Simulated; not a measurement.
# Charge state +1 of P_i (4-fold void) in ZnP2O6 (C2/c), part 2 of 2

One charge state (+1) of a self-interstitial in ZnP2O6 (C2/c), run in a cell of 72 host atoms with 1 P put in.

Plane-wave PAW DFT, PBEsol; relaxation and single points of a defect supercell at fixed charge in a uniform background.

So far: The structure; Relaxation, PBEsol.

### 2. Relaxation, PBEsol (continued)

Level of this step: plane-wave PAW DFT, PBEsol; relaxation of all atoms of a defect supercell at fixed charge in a uniform background.

The steps of the relaxation (22 of 24):

| step | energy less that of the first step (eV) | largest force component (eV/Å) |
| --- | --- | --- |
| 1 | 0.0000 | 4.2764 |
| 2 | -1.6750 | 3.0691 |
| 3 | -2.8066 | 0.8408 |
| 4 | -2.9572 | 0.5966 |
| 5 | -3.0899 | 0.6820 |
| 6 | -3.1944 | 0.5275 |
| 8 | -3.5316 | 0.4719 |
| 9 | -3.6930 | 0.8520 |
| 10 | -3.8357 | 0.5622 |
| 11 | -3.9463 | 0.9806 |
| 12 | -4.1705 | 0.8607 |
| 13 | -4.2362 | 0.3750 |
| 14 | -4.2043 | 0.9719 |
| 15 | -4.2793 | 0.2250 |
| 16 | -4.2900 | 0.2969 |
| 17 | -4.3013 | 0.1262 |
| 19 | -4.3067 | 0.0669 |
| 20 | -4.2892 | 0.3883 |
| 21 | -4.3082 | 0.0478 |
| 22 | -4.3093 | 0.0278 |
| 23 | -4.3085 | 0.0592 |
| 24 | -4.3095 | 0.0108 |

Relaxation steps 14, 18, 20, 23 were tried and not accepted.

The atoms that moved most (Å, from the sites as typed, ahead of the random displacement, the mean shift of all atoms taken out):

| atom | dx | dy | dz | length |
| --- | --- | --- | --- | --- |
| P73 | -0.107 | 0.699 | -0.774 | 1.048 |
| O35 | -0.506 | -0.266 | 0.108 | 0.581 |
| O41 | 0.096 | -0.280 | -0.321 | 0.437 |
| P19 | -0.196 | -0.364 | -0.018 | 0.413 |
| O71 | -0.148 | -0.350 | -0.096 | 0.391 |
| O47 | 0.103 | 0.242 | 0.267 | 0.375 |
| O63 | -0.076 | -0.359 | -0.075 | 0.375 |
| P15 | 0.100 | 0.151 | 0.201 | 0.271 |

The largest force component ends at 0.0108 eV/Å, within the tolerance of 0.02 eV/Å. The energy fell by 4.31 eV, counted from the randomly displaced start.

Neighbours of P73 at the end:

| atom | distance (Å) |
| --- | --- |
| O35 | 1.749 |
| O41 | 1.863 |
| Zn8 | 2.260 |
| O47 | 2.368 |
| P19 | 2.860 |
| O55 | 2.987 |
| P9 | 2.997 |
| O63 | 2.998 |
| O37 | 3.044 |

Among the atoms that came to bonding distance: O35–P73 1.75 Å (from 2.29); O41–P73 1.86 Å (from 2.57).

### 3. Levels and charges at this geometry

Defect states can disperse in a cell of this size, so the energy is taken again at a 2×2×2 shifted mesh, on the relaxed structure. This run also reports how far each state near the gap is spread.

The sampling is now a 2×2×2 shifted mesh.

The input, qp1.point/input.yaml:

```yaml
crystal:
  checkpoint: "../qp1.relax.run"
  host: checkpoint
total_charge: 1
basis:
  ecutwfc: 420
  xc_grid: 2
hamiltonian:
  xc: pbesol
kpoints:
  mp_grid: { grid: [2, 2, 2], shift: [0.5, 0.5, 0.5] }
scf:
  occupations: { method: fermi_dirac, width: 0.01 }
  max_iter: 60
output:
  forces: true
  eigenvalues: true
  charged_corrections:
    epsilon: [2.92, 3.0, 2.95]
    static_epsilon: [[6.07, 0.0, -0.33], [0.0, 7.97, 0.0], [-0.33, 0.0, 7.91]]
    defect_position: [0.968488, 0.281512, 0.218488]
  eigenstates: { localisation: true }
  populations: true
  band_densities: [{ bands: [v1, v1] }, { bands: [c1, c1] }]
  write_density: true
  write_potential: true
  volumetric_format: npy
checkpoint:
  read: "../qp1.relax.run"
  write: "../qp1.point.run"
  compress: false
  write_wavefunctions: false
  write_every: 100000
```

Started as:

```console
$ dft run input.yaml --threads 4 --pin off --max-ram 7536MiB --backend cpu --events-out ev --progress --plain --runs-dir out
```

Numbers of over 12 decimals in the logs are rounded to 6 here.

What it wrote:

```text
[...]
crystal.checkpoint: the structure is that of <dir>, a `relax` run, at its step 24: its result, under pbesol at a charge of 1 e; 73 atoms read, 0 with a starting moment; crystal.structure_sha256 for this input is
[...]
Crystal: 73 atoms, lattice volume = 823.122 Å³
Basis set: ecut = 420 eV, 16069 PW (Γ), exchange–correlation on 144×128×180 points (8 copies of the dense FFT grid, shifted against one another)
Bands: 307, of which v1, the nominal top of the filled ones, is band 234 counted from 1 (233 counted from 0)
Symmetry: 1 space group operations
[...]
k-points: 4 of 8 (time reversal used)
[...]
Stability of the state it starts from, as read at its close in the unpolarized treatment: not read negative (Ritz values of 1 − χ₀K, real part plus size of imaginary part, from 1.1 to 1.3, by its mixing steps under no symmetry)
[...]
iter 1 solved again at ethr=4.33e-7 eV; its pass at ethr=3.10e-3 eV (dr2=2.02e-3 eV) is discarded
[...]
SCF iter   6: F=-65779.198638 eV  HF=-65779.198638 eV  |F-HF|=1.02e-10  |Δ(HF+E_count)|=   3.71e-8  Δρ=1.39e-6  dr2=1.46e-8  ethr=2.14e-11  ⟨swp⟩=11.0  Hψ=7572  notcnv=0
SCF 1 converged in 6 iterations: F = -65779.198638 eV  dr2 = 1.46e-8
[...]
SCF converged after 6 iterations
Free energy (F): -65779.198638 eV
[...]
Internal energy: -65779.198638 eV  (E = F + TS)
E sigma→0 (E₀):  -65779.198638 eV
Fermi energy:    8.348669 eV
[...]
--- Forces (eV/Å), atoms counted from 1 ---
  atom   1  Zn    -0.00328572     0.00275335     0.00018870
  atom   2  Zn    -0.00093208    -0.00250009    -0.00160717
  [... 18 atoms left out ...]
  atom  21  P      0.00965237    -0.01222686    -0.00823150
  [... 13 atoms left out ...]
  atom  35  O     -0.01384807    -0.00391665    -0.01482915
  [... 1 atom left out ...]
  atom  37  O     -0.00919299     0.01362704    -0.00155498
  [... 3 atoms left out ...]
  atom  41  O     -0.00503097     0.00447541     0.01055892
  [... 5 atoms left out ...]
  atom  47  O     -0.01144997     0.01004810     0.00817635
  [... 2 atoms left out ...]
  atom  50  O      0.00351106    -0.00257659    -0.00073366
  [... 4 atoms left out ...]
  atom  55  O      0.00126928    -0.00333487    -0.00485895
  [... 3 atoms left out ...]
  atom  59  O      0.00287502     0.00078496     0.00374996
  [... 3 atoms left out ...]
  atom  63  O      0.00382788     0.00723834     0.01207628
  [... 9 atoms left out ...]
  atom  73  P     -0.00092426    -0.00819607     0.00480366
  max |Σ_I F_I| component: 7.24e-6 eV/Å
--- Charged-cell corrections in eV (Makov–Payne, q = +1.000 e, ε = [2.920, 3.000, 2.950] of the electrons, [[6.070, 0.000, -0.330], [0.000, 7.970, 0.000], [-0.330, 0.000, 7.910]] with the ions) ---
[...]
F Makov-Payne    = n/a  (the rows are of the electrons' constant alone; dft place-levels tells what screens the charge)
[...]
--- Band table (eV) ---
[...]
[... further k-points left out ...]
--- Löwdin populations: 73 sites ---
  site symbol       q [e]
     0     Zn     10.4761
     1     Zn     10.4741
  [... 18 atoms left out ...]
    20      P      2.8281
  [... 13 atoms left out ...]
    34      O      6.6855
  [... 1 atom left out ...]
    36      O      6.8722
  [... 3 atoms left out ...]
    40      O      6.7279
  [... 5 atoms left out ...]
    46      O      6.8708
  [... 2 atoms left out ...]
    49      O      6.7111
  [... 4 atoms left out ...]
    54      O      6.7173
  [... 3 atoms left out ...]
    58      O      6.7121
  [... 3 atoms left out ...]
    62      O      6.7025
  [... 9 atoms left out ...]
    72      P      4.6177
  spilling = 0.015280 (of n_electrons = 468.000000)
--- Band densities, each state counted as filled ---
  window                                       electrons  max residual (eV)  cut levels
  bands: [v1, v1]                               2.000000             2.9e-9           0
  bands: [c1, c1]                               2.000000             1.3e-4           0
```

Wall time 1.8 min (4 threads of Arm Neoverse V1, shared host); peak memory 4.6 GiB.

Under PBEsol at a 2×2×2 shifted mesh the largest force component on this structure is 0.02 eV/Å.

States next to the filling edge at the first k-point, on the run's own zero (eigenstates.tsv). The participation number counts the atoms that a state is spread over, of 73; bands count from 0.

| spin | band | energy (eV) | occupation | participation | largest share on | share |
| --- | --- | --- | --- | --- | --- | --- |
| both | 228 | 4.469 | 2.00 | 39.3 | O40 | 0.06 |
| both | 229 | 4.512 | 2.00 | 35.6 | O33 | 0.07 |
| both | 230 | 4.556 | 2.00 | 34.0 | O43 | 0.06 |
| both | 231 | 4.622 | 2.00 | 22.1 | O33 | 0.09 |
| both | 232 | 4.659 | 2.00 | 18.6 | O47 | 0.14 |
| both | 233 | 7.132 | 2.00 | 3.9 | P73 | 0.46 |
| both | 234 | 9.578 | 0.00 | 6.9 | P73 | 0.35 |
| both | 235 | 9.867 | 0.00 | 33.2 | P73 | 0.13 |
| both | 236 | 10.757 | 0.00 | 15.0 | P73 | 0.22 |
| both | 237 | 11.033 | 0.00 | 40.7 | Zn5 | 0.07 |
| both | 238 | 11.166 | 0.00 | 41.8 | P73 | 0.07 |

Under PBEsol at the first k-point of a 2×2×2 shifted mesh, the highest filled state is spread over 4 of 73 atoms, and the lowest empty one, 2.45 eV above it, is spread over 7 of 73 atoms.

Löwdin populations of the atoms near the centre, and their excess over far atoms of the same element, which can also hold differences between inequivalent host sites (the log counts sites from 0):

| atom | distance from the centre (Å) | electrons | excess |
| --- | --- | --- | --- |
| P73 | 1.05 | 4.618 | 1.792 |
| O59 | 2.22 | 6.712 | -0.118 |
| O41 | 2.25 | 6.728 | -0.102 |
| O37 | 2.36 | 6.872 | 0.042 |
| O35 | 2.38 | 6.685 | -0.144 |
| O63 | 2.63 | 6.702 | -0.127 |
| O55 | 2.73 | 6.717 | -0.112 |
| O47 | 2.79 | 6.871 | 0.041 |

Smooth density of the highest filled band in the ac plane at fractional y = 0.282, through the centre, with atoms of P and O within 0.45 Å of it.

Ten steps, logarithmic in the rise over the least value, from '0' (0.00 Å⁻³) to '9' (0.21 Å⁻³), each cell a mean:
```
00000000000000000000000000000
00000000000000000000000000000
00000000000000000000000000000
00000000000000000011000000000
00000000000000000000000000000
00000000000000000000000000000
00000000000000000000000000000
00000000000000000000000000000
00000000000000100000000000000
00000000000000331000000000000
00000000000000022000000000000
21000000000000000000000000001
44200000000000000000000000102
56520000000000000000000000011
25531000000000000001100000011
11111000000000000002310012222
42100000000000000000100135665
76310000000000000000000246889
98630000000000000000000136799
98640010000000000000000013578
66530121000000000000001211245
33320011100000000000000232012
01110000000000000000000011000
00000000000000000000000000000
```
Columns run along a (10.2 Å), rows up along c (13.2 Å). Atoms in or near the plane, at fractional coordinates: P at (0.96, 0.47), P at (0.94, 0.95), O at (0.67, 0.35), O at (0.64, 0.84), O at (0.51, 0.05), O at (0.52, 0.55).

Smooth density of the lowest empty band in the ac plane at fractional y = 0.282, through the centre, with atoms of P and O within 0.45 Å of it.

Ten steps, logarithmic in the rise over the least value, from '_' (0.000 Å⁻³) to '@' (0.066 Å⁻³), each cell a mean:
```
______________________________..::--==--::..____......____
__________________________________........________________
________________________________::++++--__________________
________________________________..==++==..________________
________________..________________________________________
__________________________________________________________
__________________________________________________________
__________________________________________________________
__________________________________________________________
__________________________..----..________________::::..__
..________________________..==++==__________________....::
++--..______________________..::::__....__________::--==++
**++::..__________________..::----::............__..::==**
----..______......________..::--==--....__..::--::::....--
==++==::________....________..::------****::--++++==--::::
::----::______________________......--%%@@**--**####++::..
##**++--....__..--::__________________--**++--**%%%%##====
@@@@%%**==----::....______________________..--**##%%%%**++
@@@@@@##++========--..____________________..::==**####++==
**%%%%**--::--++++++==::______________________..--====--::
--++**++--..--++****++--__....________________..........__
..::------::--==****++--..====..__....________..::..______
__....::::::::--==++==--__--==::..::::....________________
________........::::::::____..__::==--::..____..::::......
```
Columns run along a (10.2 Å), rows up along c (13.2 Å). Atoms in or near the plane, at fractional coordinates: P at (0.96, 0.47), P at (0.94, 0.95), O at (0.67, 0.35), O at (0.64, 0.84), O at (0.51, 0.05), O at (0.52, 0.55).

Valence density in the ac plane at fractional y = 0.282, through the centre, with atoms of P and O within 0.45 Å of it. It is the smooth field of the valence electrons, not physical close to the nuclei.

Values in e/Å³, 13 rows by 16 columns, each cell a mean:
```
0.5 0.2 0.1 0.1 0.1 0.1 0.0 0.1 0.5 0.8 0.4 0.1 0.1 0.3 0.5 0.8
1.0 0.2 0.1 0.4 0.6 0.2 0.0 0.0 0.3 2.8 3.7 0.6 0.0 0.0 0.2 0.8
0.2 0.1 0.1 0.4 1.8 1.1 0.1 0.0 0.0 0.4 1.6 0.6 0.1 0.0 0.0 0.1
0.0 0.0 0.1 0.2 0.2 0.2 0.1 0.0 0.0 0.0 0.0 0.0 0.1 0.1 0.0 0.0
0.0 0.0 0.1 0.3 0.4 0.2 0.2 0.6 0.5 0.1 0.0 0.0 0.2 1.2 1.1 0.2
0.1 0.0 0.0 0.1 0.1 0.1 0.2 1.5 3.5 1.1 0.1 0.0 0.1 0.6 1.6 0.7
0.5 0.2 0.1 0.1 0.1 0.1 0.1 0.2 0.7 0.9 0.4 0.1 0.1 0.2 0.5 0.6
1.9 0.7 0.1 0.1 0.1 0.1 0.1 0.0 0.1 0.9 2.1 0.7 0.1 0.0 0.2 0.8
0.5 0.5 0.2 0.4 1.3 0.6 0.1 0.0 0.0 0.5 3.7 3.4 0.4 0.1 0.1 0.2
0.3 0.1 0.1 0.1 0.7 0.8 0.2 0.0 0.0 0.0 0.1 0.3 0.1 0.1 0.2 0.4
0.3 0.1 0.2 0.2 0.1 0.1 0.1 0.1 0.0 0.0 0.0 0.1 0.2 0.1 0.1 0.2
0.0 0.0 0.1 0.1 0.1 0.1 0.4 2.0 1.9 0.3 0.0 0.1 0.7 1.7 0.6 0.1
0.1 0.1 0.0 0.1 0.1 0.1 0.1 0.9 2.2 0.9 0.1 0.1 0.2 0.8 0.9 0.4
```
Columns run along a (10.2 Å), rows up along c (13.2 Å). Atoms in or near the plane, at fractional coordinates: P at (0.96, 0.47), P at (0.94, 0.95), O at (0.67, 0.35), O at (0.64, 0.84), O at (0.51, 0.05), O at (0.52, 0.55).

### 4. Summary of results

* charge: +1
* total moment: none, the run has no spin polarisation
* energy gained in the first finished relaxation of this state as set up: 4.31 eV, from the start as set up
* largest displacement from the places given at the start: 1.05 Å
* neighbours of P73: O 1.75, O 1.86, Zn 2.26, O 2.37, P 2.86, O 2.99, P 3.00, O 3.00, O 3.04 Å
* highest filled state at the first k-point: spread over 4 of 73 atoms
* lowest empty state at the first k-point: 2.45 eV above it, spread over 7 of 73 atoms

**Reading.** At charge +1 the cell relaxes by 4.31 eV from its start (a figure that depends in part on that start) in its first finished relaxation; after the last one (PBEsol) atoms stand up to 1.05 Å from the places given at the start; at the first k-point the highest filled state is spread over 4 of 73 atoms and the lowest empty one lies 2.45 eV above it. The energy fell by 4.310 eV from the randomly displaced start; against the sites as typed, P73 ends farthest off, by 1.05 Å, once the mean shift is taken out. P73 ends 1.05 Å from where it was put, so the defect's name tells the start alone. Atoms in the farther half of the cell moved by 0.10 Å (median): the host may distort by itself, the coarse k-points may move its atoms, or the cell is too small for the defect's strain, so these moves and energies may not be those of an isolated defect. Limits: PBEsol makes the gap too small and tends to spread out bound carriers.

[Logs are printed without paths, hosts, clocks, repeated set-up lines and the standing remarks that a program may print on its own settings, such as how far it seeks lower states.]

[Hosts, paths, dates, database ids (printed as entryN), source tags and the programs' standing remarks are cut or masked in the printed files.]

[A defect's name tells the site on which it was built; relaxed atoms can leave that site.]

[For some hosts the program warned that the k-mesh of the response run may be too coarse for force constants and the static dielectric constant; such warnings are not shown here.]
